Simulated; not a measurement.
# Bands, cutoff and cost in G0W0 for GeS (Pnma), part 2 of 2

Aim: see how the G0W0 gap of GeS (Pnma) on PBE moves with empty bands and screening cutoff, and what each rung costs.

G0W0 on PBE, plane waves, PAW. Known limits of the many-body steps: not at the basis limit; no spin-orbit coupling; coarse k mesh.

So far. Step 4 (1055 empty bands, screening to 200 eV): Against the run with 2×4×4 mesh, 490 empty bands, screening to 120 eV, the gap moves by +0.07 eV.

### 5. Changing the frequency model: 2×4×4 mesh, 1055 empty bands, screening to 200 eV, plasmon pole

A plasmon pole stands in for the full frequency dependence of the screening; this run shows what that costs in accuracy.

input.yaml

```yaml
crystal:
  lattice:
    - [10.481, 0.0, 0.0]
    - [0.0, 3.646, 0.0]
    - [0.0, 0.0, 4.299]
  atoms:
    - { symbol: Ge, position: [0.1221, 0.25, 0.1277] }
    - { symbol: Ge, position: [0.3779, 0.75, 0.6277] }
    - { symbol: Ge, position: [0.6221, 0.25, 0.3723] }
    - { symbol: Ge, position: [0.8779, 0.75, 0.8723] }
    - { symbol: S, position: [0.8495, 0.25, 0.5023] }
    - { symbol: S, position: [0.6505, 0.75, 0.0023] }
    - { symbol: S, position: [0.3495, 0.25, 0.9977] }
    - { symbol: S, position: [0.1505, 0.75, 0.4977] }
kpoints:
  mp_grid: { grid: [2, 4, 4] }
hamiltonian:
  xc: pbe
scf:
  occupations: { method: fixed }
gw:
  n_empty_bands: 1055
  ecut_chi: 200.0
  qp_bands: [v2, c2]
  qp_kpoints: band_edges
  screening: { model: godby_needs }
```

Command:

```sh
> dft run input.yaml --threads 2 --pin off --max-ram 92160MiB --backend cuda --events-out ev --progress --plain --runs-dir out --devices 1 --max-vram 13GiB  # rebuilt from the run's record
```

Numbers of over 12 decimals in the logs are rounded to 6 here.

Output:

```text
GPUs: using 1 of 1 available (devices: 1).
[...]
GPU FFT provider: cuFFT
GPU libraries: cuBLAS 13.8.2, cuFFT 12.4.0, cuSOLVER 12.3.4
Crystal: 8 atoms, lattice volume = 164.281 Å³
Basis set: ecut = 420 eV, 3225 PW (Γ)
Bands: 48, of which v1, the nominal top of the filled ones, is band 40 counted from 1 (39 counted from 0)
Symmetry: 8 space group operations
[...]
k-points: 18 of 32
[...]
1    42      9.4677    -9.1418    -4.0372   -13.1848  0.7920     9.4736     9.4736  root
[...]
15    39      6.0847   -15.8776     1.3297   -13.9329  0.7733     5.4678     5.4697  root
    15    40      6.0847   -15.8776     1.3297   -13.9329  0.7733     5.4678     5.4697  root
    15    41      9.4021    -9.1269    -3.9080   -13.0221  0.7886     9.3893     9.3892  root
    15    42      9.4021    -9.1269    -3.9080   -13.0221  0.7886     9.3893     9.3892  root
[key lines of the parts left out:]
SCF converged after 6 iterations
Free energy (F): -20790.260888 eV
Fermi energy:    7.566036 eV
```

Run time: 87 s. Hardware: 1 × NVIDIA H100 80GB HBM3 (shared by 6 runs) with 2 threads of AMD EPYC 7R13 (Zen 3), shared host; peak memory 5.9 GiB; 2.4 min of CPU time.

Numbers from this step:

| Item | Value |
| --- | --- |
| bands summed | 1095 |
| plasmon-pole fit frequency | 25.91 eV |
| RPA ε∞ on this mesh (eigenvalues) | 11.05, 11.57, 16.02 |
| plane waves in the screening matrix | 1057 |
| G0W0 gap on the mesh | 1.569 eV |
| k of the valence top | 0, 0, 0 |
| k of the conduction bottom | 0, 0, 0 |
| starting gap on the mesh | 1.127 eV |
| least direct G0W0 gap on the computed points | 1.569 eV |

Against the run with 2×4×4 mesh, 1055 empty bands, screening to 200 eV, the gap moves by −0.03 eV.

### 6. Changing the files and raising the bands: 2×4×4 mesh, 1563 empty bands, screening to 260 eV, hard PAW files

Other atomic data (hard PAW) test the pseudisation: the cutoff goes from 420 to 820 eV, with the same valence electrons. Bands and screening cutoff change too, so the step is no clean test of the files.

Changes to input.yaml since step 5:

```diff
@@ -18,2 +18,3 @@
   xc: pbe
+  pseudopotentials: { kind: paw, source: dft }
 scf:
@@ -21,6 +22,6 @@
 gw:
-  n_empty_bands: 1055
-  ecut_chi: 200.0
+  n_empty_bands: 1563
+  ecut_chi: 260.0
   qp_bands: [v2, c2]
   qp_kpoints: band_edges
-  screening: { model: godby_needs }
+  screening: { model: contour_deformation }
```

Output:

```text
GPUs: using 1 of 1 available (devices: 1).
[...]
GPU FFT provider: cuFFT
GPU libraries: cuBLAS 13.8.2, cuFFT 12.4.0, cuSOLVER 12.3.4
Crystal: 8 atoms, lattice volume = 164.281 Å³
Basis set: ecut = 820 eV, 8781 PW (Γ)
Bands: 48, of which v1, the nominal top of the filled ones, is band 40 counted from 1 (39 counted from 0)
Symmetry: 8 space group operations
[...]
k-points: 18 of 32
[...]
1    42     10.2331    -9.1506    -4.0974   -13.1918  0.7715    10.1770    10.1769  root
[...]
15    39      6.8495   -15.8783     1.2983   -13.9334  0.7417     6.1938     6.2029  root
    15    40      6.8495   -15.8783     1.2983   -13.9334  0.7417     6.1938     6.2029  root
    15    41     10.1675    -9.1340    -3.9663   -13.0282  0.7678    10.0955    10.0954  root
    15    42     10.1675    -9.1340    -3.9663   -13.0282  0.7678    10.0955    10.0954  root
[key lines of the parts left out:]
SCF converged after 8 iterations
Free energy (F): -20806.969296 eV
Fermi energy:    8.331021 eV
```

It took 3.4 min on 1 × NVIDIA H100 80GB HBM3 (shared by 6 runs) with 2 threads; peak memory 12 GiB; 5.7 min of CPU time.

Numbers from this step:

```yaml
bands_summed: 1603
rpa_eps_infinity_on_this_mesh_eigenvalues: 11.05, 11.58, 16.02
plane_waves_in_the_screening_matrix: 1573
g0w0_gap_on_the_mesh: 1.612 eV
k_of_the_valence_top: 0, 0, 0
k_of_the_conduction_bottom: 0, 0, 0
starting_gap_on_the_mesh: 1.127 eV
least_direct_g0w0_gap_on_the_computed_points: 1.612 eV
```

Against the run with 2×4×4 mesh, 1055 empty bands, screening to 200 eV, the gap moves by +0.013 eV.

### 7. The runs together

Times are wall times on 1 × NVIDIA H100 80GB HBM3 (shared by 6 runs) with 2 threads of AMD EPYC 7R13 (Zen 3), shared host, good to a factor of about two.

| mesh | files | frequency | bands summed | cutoff (eV) | start (eV) | G0W0 (eV) | time | host memory (GiB) |
| --- | --- | --- | --- | --- | --- | --- | --- | --- |
| 2×4×4 | default PAW | contour deformation | 213 | 60 | 1.127 | 1.419 | 14 s | 1.4 |
| 2×4×4 | default PAW | contour deformation | 530 | 120 | 1.127 | 1.529 | 30 s | 2.4 |
| 2×4×4 | default PAW | contour deformation | 1095 | 200 | 1.127 | 1.600 | 69 s | 5.1 |
| 2×4×4 | default PAW | plasmon pole | 1095 | 200 | 1.127 | 1.569 | 87 s | 5.9 |
| 2×4×4 | hard PAW | contour deformation | 1603 | 260 | 1.127 | 1.612 | 3.4 min | 12 |

How the two edges are built up, in eV (the quasiparticle level is the starting level plus Σx plus Σc less Vxc):

```csv
run,edge,start,Σx,Σc,Vxc,Z,QP
213 bands,valence top,7.57,-17.00,1.57,-15.47,0.75,7.61
213 bands,conduction bottom,8.69,-8.51,-3.33,-12.17,0.78,9.03
530 bands,valence top,7.57,-17.00,1.19,-15.47,0.75,7.22
530 bands,conduction bottom,8.69,-8.51,-3.60,-12.17,0.77,8.75
1095 bands,valence top,7.57,-17.00,1.00,-15.47,0.75,7.04
1095 bands,conduction bottom,8.69,-8.51,-3.72,-12.17,0.77,8.64
```

### 8. Results

```yaml
213_bands_60_ev: 1.419 eV
530_bands_120_ev: 1.529 eV
1095_bands_200_ev: 1.600 eV
estimated_limit_in_bands_and_cutoff: 1.67 eV
mesh_and_start: 2×4×4, PBE
```

In words: A line in one over the bands through the two highest rungs gives 1.67 eV, +0.07 eV from the top rung; the pair below gives 1.60 eV, so the estimate is still climbing. The rungs stand 0.25 eV (213 bands), 0.14 eV (530 bands) and 0.07 eV (1095 bands) from it. From 213 to 1095 bands the gap moves by +0.18 eV while the time grows 4.8-fold. Σc changes by −0.57 eV at the valence top and −0.39 eV at the conduction bottom, so the levels themselves move more than the gap between them. The plasmon-pole model gives −0.03 eV against contour deformation, 7 % of the correction, and saved no time in this program. With hard PAW files and 1603 bands the gap is 1.61 eV; the line for the default PAW files gives 1.62 eV at that count, a difference of −0.01 eV that holds the line's own error too. The cheapest rung within 0.1 eV of this estimate is that with 1095 bands (69 s). The 2×4×4 mesh is coarse for this cell (its supercell is 15 Å along the shortest edge). The RPA ε∞ on it, from the PBE start, is 11.05, 11.57 and 16.02; such meshes misread the long-range screening, most where the gap is narrow. The many-body steps are scalar-relativistic: spin-orbit coupling is not in them.

[Paths, hosts, dates, memory and timing lines, banners, echoed tables and standing remarks are left out of the program output.]

[Logs are printed without paths, hosts, clocks, repeated set-up lines and the standing remarks that a program may print on its own settings, such as how far it seeks lower states.]

[Runs of the session that timed out or met a known fault of the program may be left out.]

[Cells called generated may have been cut or substituted from an entry of the Crystallography Open Database or the Materials Project.]

[Hosts, paths, dates, database ids (printed as entryN), source tags and the programs' standing remarks are cut or masked in the printed files.]
